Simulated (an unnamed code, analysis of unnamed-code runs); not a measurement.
# V_Si-V_Si in Si (Fd-3m), charge 0, part 2 of 2

Wanted: the geometry of V_Si-V_Si at charge 0 in Si (Fd-3m), and the states that it brings. We take a cell of 64 host atoms with 2 Si taken out.

unnamed code; plane-wave PAW DFT, r2SCAN; relaxation and single points of a defect supercell.

So far: Starting point; Geometry, r2SCAN.

## Step 3: Single point

Level of this step: plane-wave PAW DFT, r2SCAN; single point of a neutral defect supercell on the structure relaxed with r2SCAN (unnamed code).

Defect states can disperse in a cell of this size, so the energy is taken again at a 2×2×2 shifted mesh, on the relaxed structure. This run also reports how far each state near the gap is spread.

The sampling is now a 2×2×2 shifted mesh.

The input, q0.point/input.yaml:

```yaml
crystal:
  checkpoint: "../q0.relax_smeared.run"
  host: checkpoint
basis:
  ecutwfc: 500
  xc_grid: 2
hamiltonian:
  xc: r2scan
kpoints:
  mp_grid: { grid: [2, 2, 2], shift: [0.5, 0.5, 0.5] }
scf:
  occupations: { method: fermi_dirac, width: 0.01 }
  max_iter: 60
output:
  forces: true
  eigenvalues: true
  charged_corrections:
    epsilon: 13.23
    static_epsilon: 13.23
    defect_position: [0.4375, 0.4375, 0.5625]
  eigenstates: { localisation: true }
  populations: true
  band_densities: [{ bands: [v1, v1] }, { bands: [c1, c1] }]
  write_density: true
  write_potential: true
  volumetric_format: npy
checkpoint:
  read: "../q0.relax_smeared.run"
  write: "../q0.point.run"
  compress: false
  write_wavefunctions: false
  write_every: 100000
```

The run is started by

```bash
dft run input.yaml --threads 4 --pin off --max-ram 8478MiB --backend cpu --events-out ev --progress --plain --runs-dir out
```

Numbers of over 12 decimals in the logs are rounded to 6 here.

The program printed:

```text
[...]
crystal.checkpoint: the structure is that of <dir>, a `relax` run, at its step 14: its result, under r2scan at a charge of 0 e; 62 atoms read, 0 with a starting moment; crystal.structure_sha256 for this input is
[...]
Crystal: 62 atoms, lattice volume = 1290.932 Å³
Basis set: ecut = 500 eV, 32795 PW (Γ), exchange–correlation on 160×160×160 points (8 copies of the dense FFT grid, shifted against one another)
Bands: 186, of which v1, the nominal top of the filled ones, is band 124 counted from 1 (123 counted from 0)
Symmetry: 1 space group operations
[...]
k-points: 4 of 8 (time reversal used)
[...]
Stability of the state it starts from, as read at its close in the unpolarized treatment: not read negative (Ritz values of 1 − χ₀K, real part plus size of imaginary part, from 0.97 to 1.2, by its mixing steps under no symmetry)
[...]
SCF iter   9: F=-39615.939008 eV  HF=-39615.939008 eV  |F-HF|=3.31e-8  |Δ(HF+E_count)|=   4.43e-9  Δρ=9.45e-7  dr2=5.42e-8  dr2_τ=2.24e-10  ethr=4.03e-11  ⟨swp⟩=13.8  Hψ=4976  notcnv=0
SCF 1 converged in 9 iterations: F = -39615.939008 eV  dr2 = 5.42e-8
[...]
SCF converged after 9 iterations
Free energy (F): -39615.939008 eV
[...]
Internal energy: -39615.937821 eV  (E = F + TS)
E sigma→0 (E₀):  -39615.938414 eV
Entropy (-TS):   -0.001188 eV (-0.019 meV/atom)
Fermi energy:    5.959822 eV
[...]
--- Forces (eV/Å), atoms counted from 1 ---
  atom   1  Si     0.03474386     0.02653957    -0.03553547
  atom   2  Si     0.00338100    -0.00229305    -0.04396041
  [... 4 atoms left out ...]
  atom   7  Si    -0.03948966    -0.03447478    -0.03736856
  [... 4 atoms left out ...]
  atom  12  Si     0.19882215     0.03714404     0.07960813
  [... 9 atoms left out ...]
  atom  22  Si     0.07897038    -0.03713311     0.19900037
  [... 3 atoms left out ...]
  atom  26  Si     0.12507818    -0.14271461    -0.12614295
  [... 6 atoms left out ...]
  atom  33  Si     0.12820406    -0.06393931    -0.00067634
  [... 3 atoms left out ...]
  atom  37  Si    -0.12626276     0.14277071     0.12454462
  [... 3 atoms left out ...]
  atom  41  Si    -0.07607848     0.03275679    -0.19689910
  [... 1 atom left out ...]
  atom  43  Si     0.00392685    -0.06445451    -0.12728832
  atom  44  Si     0.03690524    -0.03266258     0.04436601
  [... 14 atoms left out ...]
  atom  59  Si    -0.19742145    -0.03323934    -0.07469801
  [... 3 atoms left out ...]
  max |Σ_I F_I| component: 4.40e-3 eV/Å
--- Band table (eV) ---
[...]
[... further k-points left out ...]
--- Löwdin populations: 62 sites ---
  site symbol       q [e]
     0     Si      3.9560
     1     Si      3.9523
  [... 4 atoms left out ...]
     6     Si      3.9515
  [... 4 atoms left out ...]
    11     Si      4.0021
  [... 9 atoms left out ...]
    21     Si      4.0021
  [... 3 atoms left out ...]
    25     Si      3.9845
  [... 6 atoms left out ...]
    32     Si      3.9513
  [... 3 atoms left out ...]
    36     Si      3.9846
  [... 3 atoms left out ...]
    40     Si      4.0024
  [... 1 atom left out ...]
    42     Si      3.9513
    43     Si      3.9515
  [... 14 atoms left out ...]
    58     Si      4.0025
  [... 3 atoms left out ...]
  spilling = 0.010222 (of n_electrons = 248.000000)
--- Band densities, each state counted as filled ---
  window                                       electrons  max residual (eV)  cut levels
  bands: [v1, v1]                               2.000000             1.7e-4           0
  bands: [c1, c1]                               2.000000             1.1e-4           0
```

The job ended after 2.4 min (4 threads of Arm Neoverse V1, shared host; peak memory 5.9 GiB; 9.2 min of CPU time).

Under r2SCAN at a 2×2×2 shifted mesh the largest force component on this structure is 0.20 eV/Å, so it isn't at rest in these settings.

From eigenstates.tsv, first k-point; energies on the run's zero. The participation number counts the atoms that a state is spread over, of 62; bands count from 0.

```tsv
spin	band	energy (eV)	occupation	participation	largest share on	share
both	118	4.838	2.00	39.1	Si26	0.06
both	119	4.888	2.00	54.3	Si31	0.03
both	120	4.974	2.00	36.3	Si26	0.07
both	121	5.259	2.00	52.7	Si56	0.03
both	122	5.359	2.00	57.7	Si59	0.03
both	123	5.754	2.00	11.9	Si12	0.19
both	124	6.004	0.02	17.5	Si12	0.14
both	125	6.071	0.00	19.4	Si37	0.12
both	126	6.707	0.00	15.4	Si26	0.12
both	127	6.946	0.00	59.6	Si9	0.02
both	128	6.979	0.00	57.5	Si55	0.02
```

Valence electrons by atom (Löwdin), nearest atoms first, with the excess over far atoms of the same element, which can also hold differences between inequivalent host sites (the log counts sites from 0):

```tsv
atom	distance from the centre (Å)	electrons	excess
Si37	2.88	3.985	0.029
Si26	2.89	3.985	0.029
Si41	2.92	4.002	0.046
Si12	2.92	4.002	0.046
Si59	2.93	4.002	0.047
Si22	2.93	4.002	0.046
Si44	3.93	3.952	-0.004
Si7	3.93	3.952	-0.004
```

Smooth density of the highest filled band in the ac plane at fractional y = 0.437, through the centre.

Ten steps, logarithmic in the rise over the least value, from '0' (0.01 × 1e-2 Å⁻³) to '9' (2.56 × 1e-2 Å⁻³), each cell a mean:
```
5665311000000000111234444333323
5665212210000000111234444433234
4542134320001110011112344443333
2222455312333321002332134443322
1123454246655444211344213443211
0123333578876555431234321332100
0011125899986666543112221111000
0000146899876556655421001110000
0000146787754445666542100110000
0001235666542124566654210000000
0001234566542003456654310000000
0000124566654323567765310000000
0110012455665545788875310000000
0111111134566666899985200000000
2211233213456667899863122100001
3432244421245556787533443100012
4443124431023344454235542111123
4444311221001222111244421333323
3444443211100000001233224555333
3344444311110000000111246665322
3333443310000000000001245653233
3223332100000000000001234433455
3233221000000000000012223224555
2454320000000000000123333233443
```
Columns run along a (10.9 Å), rows up along c (10.9 Å).

Smooth density of the lowest empty band in the ac plane at fractional y = 0.437, through the centre.

Ten steps, logarithmic in the rise over the least value, from '_' (0.01 × 1e-2 Å⁻³) to '@' (3.26 × 1e-2 Å⁻³), each cell a mean:
```
++++++--::________________....::::::....::----::......::--====
++++==--::::::....____________..::::....--==----::......----==
------::--==--::..______________..::::::::--------::::::::::--
....::--======::::------::::..__..::----::..::--------::::....
____::--==----==++****++==----::::::::----::..::------::..____
____..::::::==**%%@@%%##++====--::....::----::..::::::..______
________..--**%%@@@@@@##**++====--..__..::----::::....________
________..==**%%@@@@%%##++==------::::....::::::::::::::....__
________..--++######**++--::::::--------::::......::::::::::..
..______..::==++++++==--..__..::----====--::..____....::::....
....______::--======--::..____..--==++++==--::______..........
::::..____..::--====----::....--==++****++==::..______......::
::--::::....::::--------------==**%%%%%%##++--..________....::
..::::::::::::......::--======**##@@@@@@%%**--______________..
__....::::----::..__::--====++**%%@@@@%%##++::......__________
::----::..::----::..::::--====++##%%%%**++------::..________..
----==--::..::----::....::::----==++++----======--..______..::
::--------::..::::::::______............--======::::::::::::::
....::::------::..::::..______________..::----::--====----::::
..__..::------::..::::::....__________........::==++++====--::
--......::--::..__..::::::....______________..--==++++======--
==--::::::::..____..::::::........__________..::==============
====--::....________..........::::..______....::----==========
======--::______________......::::::____..::::::::::----======
```
Columns run along a (10.9 Å), rows up along c (10.9 Å).

Electrostatic potential energy in the ac plane at fractional y = 0.437, through the centre. With pseudopotentials it is smooth inside the atoms' cores, unlike the true potential.

Ten even steps from '_' (-22 eV) to '@' (11 eV), each cell a mean:
```
..==**##%%%%@@@@@@@@@@@@%%##==::::++####%%%%@@@@@@@@@@@@%%**::
******++++**%%@@@@@@@@@@@@%%##******++==++##%%@@@@@@@@@@%%##**
%%##++::..==##%%@@@@@@@@@@@@@@%%%%**::__..++##%%@@@@@@@@@@@@%%
@@%%**--::++######%%@@@@@@@@@@@@%%##--..::++####%%%%@@@@@@@@@@
@@%%####******==--++##@@@@@@@@@@@@%%##******++==++##%%@@@@@@@@
@@@@@@%%%%##--____..**%%@@@@@@@@@@@@%%%%%%**::__::++%%@@@@@@@@
@@@@@@@@%%##--____::**%%@@@@@@@@@@@@@@@@%%**--..--**##%%%%%%@@
@@@@@@@@@@%%##++++**%%@@@@@@@@@@@@@@@@@@@@%%##******++==++##%%
@@@@@@@@@@@@%%%%%%@@@@@@@@@@@@@@@@@@@@@@@@@@%%%%##++..__::**%%
%%%%@@@@@@@@@@@@@@@@@@@@@@@@@@@@@@@@@@@@@@@@@@@@%%**--..--**##
==**##%%@@@@@@@@@@@@@@@@@@@@@@@@@@@@@@@@@@@@@@@@%%%%##******++
__--**%%@@@@@@@@@@@@@@@@@@@@@@@@@@@@@@@@@@@@@@@@@@@@%%%%##++..
..==**##%%%%@@@@@@@@@@@@@@@@@@@@@@%%######%%@@@@@@@@@@@@%%++::
******++==**%%@@@@@@@@@@@@@@@@@@%%**--::--**%%@@@@@@@@@@%%##**
%%##==____--##%%@@@@@@@@@@@@@@@@%%==______==##%%@@@@@@@@@@@@%%
%%##++::..==####%%%%@@@@@@@@@@@@%%++..__..++##%%%%%%@@@@@@@@@@
@@%%##********++++**%%@@@@@@@@@@@@%%**++******++**##%%@@@@@@@@
@@@@@@%%%%##==____==##%%@@@@@@@@@@@@%%%%%%**--..--**%%@@@@@@@@
@@@@@@@@%%##++::::++####%%%%@@@@@@@@@@@@%%##==--==**####%%%%@@
@@@@@@@@@@%%##********++++**%%@@@@@@@@@@@@%%##**##**++==++##%%
@@@@@@@@@@@@@@%%%%##--____==##%%@@@@@@@@@@@@%%%%##++..__::**%%
%%%%%%@@@@@@@@@@%%##==..::++####%%%%@@@@@@@@@@@@%%**::..--**##
==**##%%@@@@@@@@@@%%##********==++**%%@@@@@@@@@@%%%%********++
__--**%%@@@@@@@@@@@@%%%%%%**--__..++##%%@@@@@@@@@@@@%%%%##++..
```
Columns run along a (10.9 Å; values clipped at the 3rd and 97th percentile), rows up along c (10.9 Å).

## Step 4: Summary of results

```json
{
  "charge": "0",
  "total moment": "none, the run has no spin polarisation",
  "energy over the lowest state of this charge, uncorrected": "0.03 eV",
  "energy gained in the first finished relaxation of this state as set up": "1.14 eV, from the randomly displaced start",
  "largest displacement from the ideal sites": "0.14 Å",
  "atoms nearest to the centre": "Si 2.88, Si 2.89, Si 2.92, Si 2.92, Si 2.93, Si 2.93 Å",
  "states at the filling edge": "highest filled above lowest empty"
}
```

At charge 0 the cell relaxes by 1.14 eV from its start (a figure that depends in part on that start) in its first finished relaxation; after the last one (r2SCAN) atoms stand up to 0.14 Å from the ideal sites. place-levels (r2SCAN) holds charge 0 at 2 μB (lowest) and 0 μB (0.03 eV over the lowest), and puts (+1/0) at 0.04 eV and (0/−1) at 0.42 eV above the valence top, with a gap of 0.77 eV. Another run of this charge, with another spin or start, lies 0.03 eV lower under r2SCAN at a 2×2×2 shifted mesh, a margin that sampling or further relaxation can turn. The energy fell by 1.144 eV from the randomly displaced start; against the sites as typed, Si37 ends farthest off, by 0.14 Å, once the mean shift is taken out. Under r2SCAN at a 2×2×2 shifted mesh, the highest filled level lies above the lowest empty one, over k-points or spin channels, under a smearing of 0.01 eV. Keep in mind: r2SCAN makes the gap too small and tends to spread out bound carriers; force components of up to 0.20 eV/Å remain in a run at the final settings.

[Logs are printed without paths, hosts, clocks, repeated set-up lines and the standing remarks that a program may print on its own settings, such as how far it seeks lower states.]

[Hosts, paths, dates, database ids (printed as entryN), source tags and the programs' standing remarks are cut or masked in the printed files.]

[A defect's name tells the site on which it was built; relaxed atoms can leave that site.]

[For some hosts the program warned that the k-mesh of the response run may be too coarse for force constants and the static dielectric constant; such warnings are not shown here.]
